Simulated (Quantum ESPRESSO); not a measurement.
# Band extrema and thermoelectric coefficients of CdSe, part 2 of 6

How do electrons and holes move in CdSe? Find the band edges, their curvature and the transport coefficients against doping.

Quantum ESPRESSO 7.5; DFT LDA, scalar-relativistic, plane waves, GBRV ultrasoft pseudopotentials.

So far, gap on the ground-state mesh (eV): step 2 (a first look on a coarse mesh) 0.242.

## Step 3: Relaxing the structure

Gaps and masses hang on the geometry, which is therefore relaxed at this level first.

Contents of relax.in:

```
&CONTROL
  calculation   = 'vc-relax'
  prefix        = 'x'
  outdir        = './tmp'
  pseudo_dir    = './pseudo'
  tprnfor       = .true.
  tstress       = .true.
  forc_conv_thr = 2.0d-05
  etot_conv_thr = 1.0d-07
  nstep         = 40
/
&SYSTEM
  ibrav       = 0
  nat         = 2
  ntyp        = 2
  ecutwfc     = 40.0
  ecutrho     = 240.0
  occupations = 'smearing'
  smearing    = 'gaussian'
  degauss     = 0.002
/
&ELECTRONS
  conv_thr         = 1.0d-11
  mixing_beta      = 0.7
  electron_maxstep = 100
/
&IONS
/
&CELL
  press_conv_thr = 0.1
/
ATOMIC_SPECIES
 Cd    112.4140  Cd.upf
 Se     78.9710  Se.upf
CELL_PARAMETERS angstrom
     0.000000000    3.070271000    3.070271000
     3.070271000    0.000000000    3.070271000
     3.070271000    3.070271000    0.000000000
ATOMIC_POSITIONS crystal
 Cd     0.000000000   0.000000000   0.000000000
 Se     0.750000000   0.750000000   0.750000000
K_POINTS automatic
 10 10 10 0 0 0
```

Run with:

```sh
$ OMP_NUM_THREADS=1 mpirun -n 4 pw.x -nk 4 -in relax.in > relax.out
```

The log of the run:

```text
[banner, memory and clock lines left out]
Program PWSCF v.7.5

     Message from routine setup:
     using ibrav=0 with symmetry is DISCOURAGED, use correct ibrav instead

     G-vector sticks info

     bravais-lattice index     =            0
     lattice parameter (alat)  =       8.2052  a.u.
     unit-cell volume          =     390.6220 (a.u.)^3
     number of atoms/cell      =            2
     number of atomic types    =            2
     number of electrons       =        18.00
     number of Kohn-Sham states=           13
     kinetic-energy cutoff     =      40.0000  Ry
     charge density cutoff     =     240.0000  Ry
     scf convergence threshold =      1.0E-11
     mixing beta               =       0.7000
     number of iterations used =            8  plain     mixing
     energy convergence thresh.=      1.0E-07
     force convergence thresh. =      2.0E-05
     press convergence thresh. =      1.0E-01
     Exchange-correlation= SLA  PZ   NOGX NOGC
                           (   1   1   0   0   0   0   0)
     nstep                     =           40

     celldm(1)=   8.205227  celldm(2)=   0.000000  celldm(3)=   0.000000
     celldm(4)=   0.000000  celldm(5)=   0.000000  celldm(6)=   0.000000

     crystal axes: (cart. coord. in units of alat)
               a(1) = (   0.000000   0.707107   0.707107 )
               a(2) = (   0.707107   0.000000   0.707107 )
               a(3) = (   0.707107   0.707107   0.000000 )

     reciprocal axes: (cart. coord. in units 2 pi/alat)
               b(1) = ( -0.707107  0.707107  0.707107 )
               b(2) = (  0.707107 -0.707107  0.707107 )
               b(3) = (  0.707107  0.707107 -0.707107 )

     PseudoPot. # 1 for Cd read from file:
     ./pseudo/Cd.upf
     Pseudo is Ultrasoft + core correction, Zval = 12.0
     Using radial grid of  889 points,  6 beta functions with:
                l(1) =   0
                l(2) =   0
                l(3) =   1
                l(4) =   1
                l(5) =   2
                l(6) =   2
     Q(r) pseudized with  6 coefficients,  rinner =    1.000   1.000   1.000
                                                       1.000   1.000

     PseudoPot. # 2 for Se read from file:
     ./pseudo/Se.upf
     Pseudo is Ultrasoft + core correction, Zval =  6.0
     Using radial grid of  877 points,  6 beta functions with:
                l(1) =   0
                l(2) =   0
                l(3) =   1
                l(4) =   1
                l(5) =   2
                l(6) =   2
     Q(r) pseudized with  8 coefficients,  rinner =    1.300   1.300   1.300
                                                       1.300   1.300

     atomic species   valence    mass     pseudopotential
     Cd               12.00   112.41400     Cd( 1.00)
     Se                6.00    78.97100     Se( 1.00)

     24 Sym. Ops. (no inversion) found

   Cartesian axes

     site n.     atom                  positions (alat units)
         1        Cd     tau(   1) = (   0.0000000   0.0000000   0.0000000  )
         2        Se     tau(   2) = (   1.0606602   1.0606602   1.0606602  )

     number of k points=    47  Gaussian smearing, width (Ry)=  0.0020
                       cart. coord. in units 2pi/alat
        k(    1) = (   0.0000000   0.0000000   0.0000000), wk =   0.0020000
        k(    2) = (   0.0707107   0.0707107  -0.0707107), wk =   0.0160000
        k(    3) = (   0.1414214   0.1414214  -0.1414214), wk =   0.0160000
        k(    4) = (   0.2121320   0.2121320  -0.2121320), wk =   0.0160000
        k(    5) = (   0.2828427   0.2828427  -0.2828427), wk =   0.0160000
        k(    6) = (  -0.3535534  -0.3535534   0.3535534), wk =   0.0080000
        k(    7) = (   0.1414214  -0.0000000   0.0000000), wk =   0.0120000
        k(    8) = (   0.2121320   0.0707107  -0.0707107), wk =   0.0480000
        k(    9) = (   0.2828427   0.1414214  -0.1414214), wk =   0.0480000
        k(   10) = (   0.3535534   0.2121320  -0.2121320), wk =   0.0480000
        k(   11) = (  -0.2828427  -0.4242641   0.4242641), wk =   0.0480000
        k(   12) = (  -0.2121320  -0.3535534   0.3535534), wk =   0.0480000
        k(   13) = (  -0.1414214  -0.2828427   0.2828427), wk =   0.0480000
        k(   14) = (  -0.0707107  -0.2121320   0.2121320), wk =   0.0480000
        k(   15) = (   0.0000000  -0.1414214   0.1414214), wk =   0.0240000
        k(   16) = (   0.2828427  -0.0000000   0.0000000), wk =   0.0120000
[...]
Dense  grid:    24357 G-vectors     FFT dimensions: (  45,  45,  45)

     Smooth grid:    13371 G-vectors     FFT dimensions: (  36,  36,  36)

     Check: negative core charge=   -0.000001

     Initial potential from superposition of free atoms

     starting charge      17.4999, renormalised to      18.0000

     negative rho (up, down):  2.114E-02 0.000E+00
     Starting wfcs are   13 randomized atomic wfcs

     per-process dynamical memory:    42.2 Mb

     Self-consistent Calculation

     iteration #  1     ecut=    40.00 Ry     beta= 0.70
     Davidson diagonalization with overlap
     ethr =  1.00E-02,  avg # of iterations =  3.5

     Threshold (ethr) on eigenvalues was too large:
     Diagonalizing with lowered threshold

     Davidson diagonalization with overlap
     ethr =  4.91E-04,  avg # of iterations =  2.0

     negative rho (up, down):  2.034E-02 0.000E+00

     total energy              =    -157.74549639 Ry
     estimated scf accuracy    <       0.08750822 Ry

     iteration #  2     ecut=    40.00 Ry     beta= 0.70
     Davidson diagonalization with overlap
     ethr =  4.86E-04,  avg # of iterations =  2.0

     negative rho (up, down):  2.091E-02 0.000E+00

     total energy              =    -157.77391256 Ry
     estimated scf accuracy    <       0.04790499 Ry

     iteration #  3     ecut=    40.00 Ry     beta= 0.70
     Davidson diagonalization with overlap
     ethr =  2.66E-04,  avg # of iterations =  2.1

     negative rho (up, down):  2.104E-02 0.000E+00

     total energy              =    -157.78377406 Ry
     estimated scf accuracy    <       0.00046784 Ry

     iteration #  4     ecut=    40.00 Ry     beta= 0.70
     Davidson diagonalization with overlap
     ethr =  2.60E-06,  avg # of iterations =  5.5

     negative rho (up, down):  2.106E-02 0.000E+00

     total energy              =    -157.78396586 Ry
     estimated scf accuracy    <       0.00011321 Ry

     iteration #  5     ecut=    40.00 Ry     beta= 0.70
     Davidson diagonalization with overlap
     ethr =  6.29E-07,  avg # of iterations =  3.2

     negative rho (up, down):  2.108E-02 0.000E+00

[...]
k(   43) = (   0.0000000  -0.4331174   0.5774899), wk =   0.0480000
        k(   44) = (  -0.7218624   0.1443725   0.0000000), wk =   0.0240000
        k(   45) = (  -0.1443725  -0.4331174   0.7218624), wk =   0.0480000
        k(   46) = (  -0.0721862  -0.3609312   0.6496762), wk =   0.0480000
        k(   47) = (  -0.7218624   0.2887450   0.0000000), wk =   0.0240000

     Dense  grid:    23049 G-vectors     FFT dimensions: (  40,  40,  40)

     Smooth grid:    12507 G-vectors     FFT dimensions: (  36,  36,  36)

     Check: negative core charge=   -0.000001

     Initial potential from superposition of free atoms

     starting charge      17.4999, renormalised to      18.0000

[...]
Starting wfcs are   13 randomized atomic wfcs

     per-process dynamical memory:    44.7 Mb

     Self-consistent Calculation

[...]
total energy              =    -157.78648318 Ry
[...]
iteration #  7     ecut=    40.00 Ry     beta= 0.70
     Davidson diagonalization with overlap
     ethr =  2.49E-09,  avg # of iterations =  5.8

[...]
total energy              =    -157.78648383 Ry
     estimated scf accuracy    <       0.00000042 Ry

     iteration #  8     ecut=    40.00 Ry     beta= 0.70
     Davidson diagonalization with overlap
     ethr =  2.34E-09,  avg # of iterations =  1.0

[...]
total energy              =    -157.78648371 Ry
     estimated scf accuracy    <       0.00000018 Ry

     iteration #  9     ecut=    40.00 Ry     beta= 0.70
     Davidson diagonalization with overlap
     ethr =  1.03E-09,  avg # of iterations =  2.0

     negative rho (up, down):  2.192E-02 0.000E+00

     total energy              =    -157.78648377 Ry
     estimated scf accuracy    <          9.6E-09 Ry

     iteration # 10     ecut=    40.00 Ry     beta= 0.70
     Davidson diagonalization with overlap
     ethr =  5.31E-11,  avg # of iterations =  3.5

     negative rho (up, down):  2.192E-02 0.000E+00

     total energy              =    -157.78648377 Ry
     estimated scf accuracy    <          7.2E-10 Ry

     iteration # 11     ecut=    40.00 Ry     beta= 0.70
     Davidson diagonalization with overlap
     ethr =  4.01E-12,  avg # of iterations =  4.8

     negative rho (up, down):  2.192E-02 0.000E+00

     total energy              =    -157.78648377 Ry
     estimated scf accuracy    <          8.6E-11 Ry

     iteration # 12     ecut=    40.00 Ry     beta= 0.70
     Davidson diagonalization with overlap
     ethr =  4.78E-13,  avg # of iterations =  3.6

     negative rho (up, down):  2.192E-02 0.000E+00

     total energy              =    -157.78648377 Ry
     estimated scf accuracy    <          3.6E-11 Ry

     iteration # 13     ecut=    40.00 Ry     beta= 0.70
     Davidson diagonalization with overlap
     ethr =  1.99E-13,  avg # of iterations =  2.0

     negative rho (up, down):  2.192E-02 0.000E+00

     total energy              =    -157.78648377 Ry
     estimated scf accuracy    <          9.4E-13 Ry

     iteration # 14     ecut=    40.00 Ry     beta= 0.70
     Davidson diagonalization with overlap
     ethr =  1.00E-13,  avg # of iterations =  1.1

     negative rho (up, down):  2.192E-02 0.000E+00

     End of self-consistent calculation

          k = 0.0000 0.0000 0.0000 (  1471 PWs)   bands (ev):

[...]
k = 0.2887 0.1444-0.1444 (  1571 PWs)   bands (ev):

[...]
k = 0.3609 0.2166-0.2166 (  1572 PWs)   bands (ev):

[...]
k = 0.0000-0.1444 0.1444 (  1550 PWs)   bands (ev):

[...]
k = 0.2887-0.0000 0.0000 (  1559 PWs)   bands (ev):

[...]
k = 0.3609 0.0722-0.0722 (  1568 PWs)   bands (ev):

[...]
k = 0.4331 0.1444-0.1444 (  1573 PWs)   bands (ev):

[...]
k = 0.0000-0.2887 0.2887 (  1558 PWs)   bands (ev):

[...]
k = 0.4331-0.0000 0.0000 (  1572 PWs)   bands (ev):

[...]
k = 0.5053 0.0722-0.0722 (  1571 PWs)   bands (ev):

[...]
k = 0.5775-0.0000 0.0000 (  1584 PWs)   bands (ev):

[...]
k = 0.0000-0.5775 0.5775 (  1596 PWs)   bands (ev):

[...]
k =-0.7219 0.0000 0.0000 (  1588 PWs)   bands (ev):

[...]
k = 0.2887 0.1444-0.0000 (  1562 PWs)   bands (ev):

[...]
k = 0.3609 0.2166-0.0722 (  1569 PWs)   bands (ev):

[...]
k =-0.2166-0.3609 0.5053 (  1566 PWs)   bands (ev):

[...]
k = 0.4331 0.1444-0.0000 (  1567 PWs)   bands (ev):

[...]
k =-0.2166-0.5053 0.6497 (  1572 PWs)   bands (ev):

[...]
k =-0.1444-0.4331 0.5775 (  1565 PWs)   bands (ev):

[...]
k =-0.0722-0.3609 0.5053 (  1567 PWs)   bands (ev):

[...]
k = 0.0000-0.2887 0.4331 (  1568 PWs)   bands (ev):

    -7.0476  -2.4710  -2.4627  -2.2513  -2.1805  -1.9741   1.5611   3.1944
     4.3417   9.3272  10.7242  11.3304  13.1916

          k =-0.1444-0.5775 0.7219 (  1573 PWs)   bands (ev):

    -6.9717  -2.4198  -2.3825  -2.3170  -2.1440  -1.8877   1.3602   3.3322
     3.5431   8.9503   9.4741  12.8945  14.7270

          k =-0.0722-0.5053 0.6497 (  1572 PWs)   bands (ev):

    -6.9376  -2.4259  -2.3774  -2.2789  -2.1584  -1.7412   1.1614   2.9239
     3.4843   9.2306  10.1061  12.7564  13.9695

          k = 0.0000-0.4331 0.5775 (  1569 PWs)   bands (ev):

    -6.9425  -2.4412  -2.3914  -2.2448  -2.1801  -1.7040   1.1497   2.6698
     3.6938   9.4576  10.7752  12.3901  13.5099

          k =-0.7219 0.1444 0.0000 (  1580 PWs)   bands (ev):

    -6.9244  -2.4155  -2.3509  -2.2994  -2.1417  -1.7619   1.1038   3.2453
     3.2595   8.8070   9.4452  13.9456  14.2432

          k =-0.1444-0.4331 0.7219 (  1562 PWs)   bands (ev):

    -6.9586  -2.4273  -2.4157  -2.2552  -2.1736  -1.7685   1.2393   2.9129
     3.5846  10.0150  10.2468  11.5827  14.0206

          k =-0.0722-0.3609 0.6497 (  1578 PWs)   bands (ev):

    -6.9377  -2.4280  -2.4011  -2.2349  -2.1891  -1.6933   1.1524   2.8028
     3.4112  10.1387  10.5671  11.7281  13.3084

          k =-0.7219 0.2887 0.0000 (  1584 PWs)   bands (ev):

    -6.9250  -2.4136  -2.3919  -2.2501  -2.1786  -1.6808   1.1493   3.0215
     3.0447  10.0439  10.2560  12.2819  13.0457

     the Fermi energy is     5.5542 ev

!    total energy              =    -157.78648377 Ry
     estimated scf accuracy    <          1.8E-14 Ry
     smearing contrib. (-TS)   =      -0.00000000 Ry
     internal energy E=F+TS    =    -157.78648377 Ry

     The total energy is F=E-TS. E is the sum of the following terms:
     one-electron contribution =     -39.93343002 Ry
     hartree contribution      =      33.21139131 Ry
     xc contribution           =     -68.30074551 Ry
     ewald contribution        =     -82.76369955 Ry

     convergence has been achieved in  14 iterations

     negative rho (up, down):  2.192E-02 0.000E+00

     Forces acting on atoms (cartesian axes, Ry/au):

     atom    1 type  1   force =     0.00000000    0.00000000   -0.00000000
     atom    2 type  2   force =    -0.00000000    0.00000000    0.00000000

     Total force =     0.000000     Total SCF correction =     0.000000

     Computing stress (Cartesian axis) and pressure

     negative rho (up, down):  2.192E-02 0.000E+00
          total   stress  (Ry/bohr**3)                   (kbar)     P=       -1.40
  -0.00000952   0.00000000  -0.00000000           -1.40        0.00       -0.00
   0.00000000  -0.00000952   0.00000000            0.00       -1.40        0.00
  -0.00000000   0.00000000  -0.00000952           -0.00        0.00       -1.40

     XML data file, charge density, pseudopotentials, collected wavefunctions
```

It took 45 s on 4 MPI ranks of Arm Neoverse V1, shared host; peak memory 0.08 GiB; 3 min of CPU time.

The steps of the relaxation:

```
step  energy less that of the first step (eV)  largest force (eV/Å)  volume (Å³)
   1                                   0.0000                0.0000        57.88
   2                                  -0.0170                0.0000        56.93
   3                                  -0.0330                0.0000        55.52
   4                                  -0.0369                0.0000        54.32
   5                                  -0.0369                0.0000        54.41
   6                                  -0.0369                0.0000        54.41
   7                                  -0.0339                0.0000        54.41
```

```
conventional cell, symmetrised  before  after  change
                         a (Å)   6.141  6.015  -2.0 %
                         b (Å)   6.141  6.015  -2.0 %
                         c (Å)   6.141  6.015  -2.0 %
              volume (Å³/atom)   28.94  27.20  -6.0 %
```

Final coordinates:

```xyz
2
Lattice="0.0000 3.0075 3.0075 3.0075 0.0000 3.0075 3.0075 3.0075 0.0000" Properties=species:S:1:pos:R:3 pbc="T T T"
Cd    0.0000    0.0000    0.0000
Se    4.5113    4.5113    4.5113
```

This step gave:

```yaml
free_energy: -2146.7945 eV
energy_per_atom: -1073.3972 eV
volume_per_atom: 27.20 Å³
pressure: -0.1400 GPa
gap_on_the_ground_state_mesh: 0.3647 eV
```

The cell shrank by 6.0 % in volume.

(Part 2 of 6 ends here.)

[Launcher and loader lines and one remark on files are left out of these logs.]

[Logs are printed without paths, hosts, clocks, repeated set-up lines and the standing remarks that a program may print on its own settings, such as how far it seeks lower states.]

[Hosts, paths, dates, database ids (printed as entryN), source tags and the programs' standing remarks are cut or masked in the printed files.]
